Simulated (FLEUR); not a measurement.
# MnTlCl3: moments or none, part 3 of 3

Aim: find out whether MnTlCl3 carries moments when they start parallel, and what they gain.

FLEUR MaX-R8.1; PBE with U = 4.9 eV, J = 0.9 eV on Mn d; all-electron FLAPW, Dirac cores, scalar-relativistic bands.

So far. Step 3 (Start 2: no spin polarisation): It lies 5234 meV a seeded atom over the first start. Step 4 (A faulty input): The threshold lies under the numerical noise.

### Step 6. Spin–orbit coupling, moments along [001]

Level of this step: PBE with U = 4.9 eV, J = 0.9 eV on Mn d; all-electron FLAPW, Dirac cores, scalar-relativistic bands with spin-orbit coupling (FLEUR).

Spin–orbit coupling ties the spins to the lattice and lets orbital moments form.

A new self-consistent run of the start ferro +, with the moments along z.

inp.xml reads:

```
<?xml version="1.0" encoding="UTF-8" standalone="no"?>
<fleurInput fleurInputVersion="0.39">
   <comment>
      MnTlCl3
   </comment>
   <calculationSetup>
      <cutoffs Kmax="4.08" Gmax="12.2" GmaxXC="12.2" numbands="149"/>
      <scfLoop itmax="130" minDistance="0.0001" maxIterBroyd="15" imix="Anderson" alpha="0.05" precondParam="0.0" spinf="2.0" sdNocoIR="T"/>
      <coreElectrons ctail="T" frcor="F" kcrel="0" coretail_lmax="0"/>
      <xcFunctional name="pbe" relativisticCorrections="F"/>
      <magnetism jspins="2"/>
      <soc l_soc="T" theta="0.0" phi="0.0" spav="F"/>
      <expertModes spex="0" secvar="F"/>
      <geometryOptimization l_f="F" forcealpha="1.0" forcemix="BFGS" epsdisp="0.00001" epsforce="0.00001"/>
      <ldaU l_linMix="F" mixParam="0.05" spinf="1.0"/>
   </calculationSetup>
   <cell>
      <bzIntegration valenceElectrons="49.0" mode="hist" fermiSmearingEnergy="0.00293995">
         <kPointListSelection listName="default-1"/>
         <xi:include xmlns:xi="http://www.w3.org/2001/XInclude" href="kpts.xml"> </xi:include>
      </bzIntegration>
      <xi:include xmlns:xi="http://www.w3.org/2001/XInclude" href="sym.xml"> </xi:include>
      <bulkLattice scale="1.0">
         <bravaisMatrix>
            <row-1>    9.5795376208294147     0.0000000000000000     0.0000000000000000</row-1>
            <row-2>    0.0000000000000000     9.5795376208294147     0.0000000000000000</row-2>
            <row-3>    0.0000000000000000     0.0000000000000000     9.5795376208294147</row-3>
         </bravaisMatrix>
      </bulkLattice>
   </cell>
   <atomSpecies>
      <species name="Manganese 4.501" element="Mn" atomicNumber="25">
         <mtSphere radius="2.8" gridPoints="925" logIncrement="0.013"/>
         <atomicCutoffs lmax="10" lnonsphr="8"/>
         <electronConfig flipSpins="F">
            <coreConfig>(1s1/2) (2s1/2) (2p1/2) (2p3/2)</coreConfig>
            <valenceConfig>(3s1/2) (3p1/2) (3p3/2) (4s1/2) (3d3/2) (3d5/2)</valenceConfig>
            <stateOccupation state="(3d3/2)" spinUp="1.7505" spinDown="0.2495"/>
            <stateOccupation state="(3d5/2)" spinUp="3.0" spinDown="0.0"/>
         </electronConfig>
         <energyParameters s="4" p="4" d="3" f="4"/>
         <ldaU l="2" U="4.9" J="0.9" l_amf="F"/>
         <lo type="SCLO" l="0" n="3" eDeriv="0"/>
         <lo type="SCLO" l="1" n="3" eDeriv="0"/>
      </species>
      <species name="Thallium (Tl)" element="Tl" atomicNumber="81">
         <mtSphere radius="2.8" gridPoints="925" logIncrement="0.015"/>
         <atomicCutoffs lmax="10" lnonsphr="8"/>
         <electronConfig flipSpins="F">
            <coreConfig>(1s1/2) (2s1/2) (2p1/2) (2p3/2) (3s1/2) (3p1/2) (3p3/2) (4s1/2) (3d3/2) (3d5/2) (4p1/2) (4p3/2) (5s1/2) (4d3/2) (4d5/2) (4f5/2) (4f7/2) (5p1/2) (5p3/2)</coreConfig>
            <valenceConfig>(6s1/2) (5d3/2) (5d5/2) (6p1/2) (6p3/2)</valenceConfig>
            <stateOccupation state="(6p1/2)" spinUp="0.166667" spinDown="0.166667"/>
            <stateOccupation state="(6p3/2)" spinUp="0.333333" spinDown="0.333333"/>
         </electronConfig>
         <energyParameters s="6" p="6" d="6" f="5"/>
         <lo type="SCLO" l="2" n="5" eDeriv="0"/>
      </species>
      <species name="Chlorine (Cl)" element="Cl" atomicNumber="17">
         <mtSphere radius="1.84" gridPoints="609" logIncrement="0.019"/>
         <atomicCutoffs lmax="8" lnonsphr="6"/>
         <electronConfig flipSpins="F">
            <coreConfig>(1s1/2) (2s1/2) (2p1/2) (2p3/2)</coreConfig>
            <valenceConfig>(3s1/2) (3p1/2) (3p3/2)</valenceConfig>
            <stateOccupation state="(3p1/2)" spinUp="0.833333" spinDown="0.833333"/>
            <stateOccupation state="(3p3/2)" spinUp="1.666667" spinDown="1.666667"/>
         </electronConfig>
         <energyParameters s="3" p="3" d="3" f="4"/>
      </species>
   </atomSpecies>
   <atomGroups>
      <atomGroup species="Manganese 4.501">
         <relPos label="                   1">1.000/2.000 1.000/2.000 1.000/2.000</relPos>
         <force calculate="T" relaxXYZ="TTT"/>
      </atomGroup>
      <atomGroup species="Thallium (Tl)">
         <relPos label="                   2">.0000000000 .0000000000 .0000000000</relPos>
         <force calculate="T" relaxXYZ="TTT"/>
      </atomGroup>
      <atomGroup species="Chlorine (Cl)">
         <relPos label="                   3">.0000000000 1.000/2.000 1.000/2.000</relPos>
         <relPos label="                   5">1.000/2.000 .0000000000 1.000/2.000</relPos>
         <force calculate="T" relaxXYZ="TTT"/>
      </atomGroup>
      <atomGroup species="Chlorine (Cl)">
         <relPos label="                   4">1.000/2.000 1.000/2.000 .0000000000</relPos>
         <force calculate="T" relaxXYZ="TTT"/>
      </atomGroup>
   </atomGroups>
   <output dos="F" band="F" slice="F">
      <bandDOS minEnergy="-.5*Htr" maxEnergy="0.5*Htr" sigma="0.015" storeEVData="T"/>
      <plotting iplot="0" polar="F">
         <plot TwoD="T" vec1="  1.0  0.0  0.0" vec2="  0.0  1.0  0.0" vec3="  0.0  0.0  1.0" zero="  0.0  0.0  0.0" file="plot"/>
      </plotting>
      <moessbauerParams electricFieldGradient="F" isomerShift="F" coreHyperfine="F" valenceHyperfine="F"/>
   </output>
</fleurInput>
```

crystal.txt reads:

```
MnTlCl3
&input film=F cartesian=F /
5.06927300000  0.00000000000  0.00000000000
0.00000000000  5.06927300000  0.00000000000
0.00000000000  0.00000000000  5.06927300000
1.8897261246
1.0 1.0 1.0

5
25 0.50000000000  0.50000000000  0.50000000000 : 4.501
81 0.00000000000  0.00000000000  0.00000000000
17 0.00000000000  0.50000000000  0.50000000000
17 0.50000000000  0.50000000000  0.00000000000
17 0.50000000000  0.00000000000  0.50000000000

&soc 0.0000000 0.0000000 /
&kpt div1=4 div2=4 div3=4 gamma=T /
```

Run with:

```console
$ OMP_NUM_THREADS=1 inpgen -f crystal.txt > inpgen.log  # inp.xml is then edited as shown
$ OMP_NUM_THREADS=1 mpirun -n 2 fleur_MPI > fleur.log
```

The log of the run:

```text
[banner, memory and clock lines left out]
Welcome to FLEUR        (www.flapw.de)
      MaX-Release 8.1          (www.max-centre.eu)

 ========== k-point set info ==========
 Selected k-point list: default-1
 k-point list type: mesh
 4 x 4 x 4
 Number of k points: 18

 [... set-up left out ...]
 no density matrix found ... skipping LDA+U
 Complex matrix made real
 Complex matrix made real
 Reset of history
 Iteration:     1   Distance:       5.64012173 me/bohr^3
 Iteration:     2   Distance:       5.30530202 me/bohr^3
 Iteration:     3   Distance:       4.84035983 me/bohr^3
 Iteration:     4   Distance:       2.53528901 me/bohr^3
 Iteration:     5   Distance:       1.27598407 me/bohr^3
 Iteration:     6   Distance:       0.88169273 me/bohr^3
 Iteration:     7   Distance:       0.26850086 me/bohr^3
 Iteration:     8   Distance:       0.21750959 me/bohr^3
 Iteration:     9   Distance:       0.07031058 me/bohr^3
 Iteration:    10   Distance:       0.05691238 me/bohr^3
 Iteration:    11   Distance:       0.01301355 me/bohr^3
 Iteration:    12   Distance:       0.00739968 me/bohr^3
 Iteration:    13   Distance:       0.00187786 me/bohr^3
 Iteration:    14   Distance:       0.00048576 me/bohr^3
 Iteration:    15   Distance:       0.00035875 me/bohr^3
 Iteration:    16   Distance:       0.00009531 me/bohr^3

 ********************************************************************
 Run finished successfully
 Stop message:
   all done
 ********************************************************************

--- out.xml (last complete iteration) ---
<iteration numberForCurrentRun="   16" overallNumber="   16">
         [... left out ...]
         <bandgap value="2.6837084840" units="eV"/>
         <sumValenceSingleParticleEnergies value="-20.5130463073" units="Htr"/>
         <FermiEnergy value="0.1017355328" units="Htr"/>
         [... left out ...]
         <magneticMomentsInMTSpheres units="muBohr">
            <globalMagMoment atomType="1" vec="0.00000   0.00000   4.77833"/>
            <globalMagMoment atomType="2" vec="0.00000   0.00000   0.00092"/>
            <globalMagMoment atomType="3" vec="0.00000   0.00000   0.03138"/>
            <globalMagMoment atomType="4" vec="0.00000   0.00000   0.03143"/>
         </magneticMomentsInMTSpheres>
         <orbitalMomentsInMTSpheres units="muBohr">
            <globalMagMoment atomType="1" vec="0.00000   0.00000   0.00120"/>
            <globalMagMoment atomType="2" vec="0.00000   0.00000  -0.00017"/>
            <globalMagMoment atomType="3" vec="0.00000   0.00000   0.00006"/>
            <globalMagMoment atomType="4" vec="0.00000   0.00000   0.00001"/>
         </orbitalMomentsInMTSpheres>
         [... left out ...]
         <totalEnergy value="   -22832.2512561322" units="Htr">
            <sumOfEigenvalues value="   -13987.9764761991">
               <coreElectrons value="-13967.4634298918"/>
               <valenceElectrons value="-20.5130463073"/>
            </sumOfEigenvalues>
         [... left out ...]
            <freeEnergy value="-22832.2512561322"/>
            <extrapolationTo0K value="-22832.2512561322"/>
         </totalEnergy>
         [... left out ...]
         <ldaUDensityMatrixConvergence>
            <distance spin="1" distance="0.000000"/>
            <distance spin="2" distance="0.000008"/>
         </ldaUDensityMatrixConvergence>
         <densityConvergence units="me/bohr^3">
            <chargeDensity spin="1" distance="0.0000505674"/>
            <chargeDensity spin="2" distance="0.0000782286"/>
            <overallChargeDensity distance="0.0000953134"/>
            <spinDensity distance="0.0000909335"/>
         </densityConvergence>
      </iteration>
```

Elapsed: 8.4 min, on 2 MPI ranks of Arm Neoverse V2, shared host; peak memory 0.46 GiB; 17 min of CPU time.

Spin moment in the muffin-tin sphere by atom:

| atom | spin moment in the muffin-tin sphere (μB) |
| --- | --- |
| Mn1 | 4.78 |
| Tl2 | 0.00 |
| Cl3 | 0.03 |
| Cl4 | 0.03 |
| Cl5 | 0.03 |

Numbers from this step:

* free energy: -621297.2078 eV
* program's band gap on this mesh (in a metal only a level spacing): 2.684 eV
* magnetization: 5.000 μB
* final state: ferromagnetic
* orbital moment along the spin: 0 μB

Orbital moment in the sphere, along the spin axis by atom:

| atom | orbital moment in the sphere, along the spin axis (μB) |
| --- | --- |
| Mn1 | 0.0012 |
| Tl2 | -0.0002 |
| Cl3 | 0.0001 |
| Cl4 | 0.0000 |
| Cl5 | 0.0001 |

### Step 7. Summary of results

```yaml
lower_run: with moments
largest_site_spin_moment: 4.78 μB
spinless_run_over_the_lowest_under_a_u_no_clean_measure_of_the_moments: 5234 meV a seeded atom
orbital_moment_on_the_atom_of_largest_spin_along_its_spin_spin_orbit_run: 0.0012 μB
```

What this shows: The crystal holds moments, up to 4.78 μB, and the spinless run lies 5234 meV a seeded atom higher. Under a U a spinless run can be left with part-filled orbitals, which the U penalises, or fall into a low-spin state, so its energy is no clean measure of what the moments gain. The shell is near half filling, where Hund's rules give no orbital moment. No antiferromagnetic order was tried, so the session says nothing on how the moments order.

[Logs and program files are shortened in this print: banners, set-up blocks, solver, clock and traceback lines can be left out without a mark of their own.]

[Logs are printed without paths, hosts, clocks, repeated set-up lines and the standing remarks that a program may print on its own settings, such as how far it seeks lower states.]

[Hosts, paths, dates, database ids (printed as entryN), source tags and the programs' standing remarks are cut or masked in the printed files.]

[Where a cell is said to come from a database of computed structures, the database is the Materials Project.]
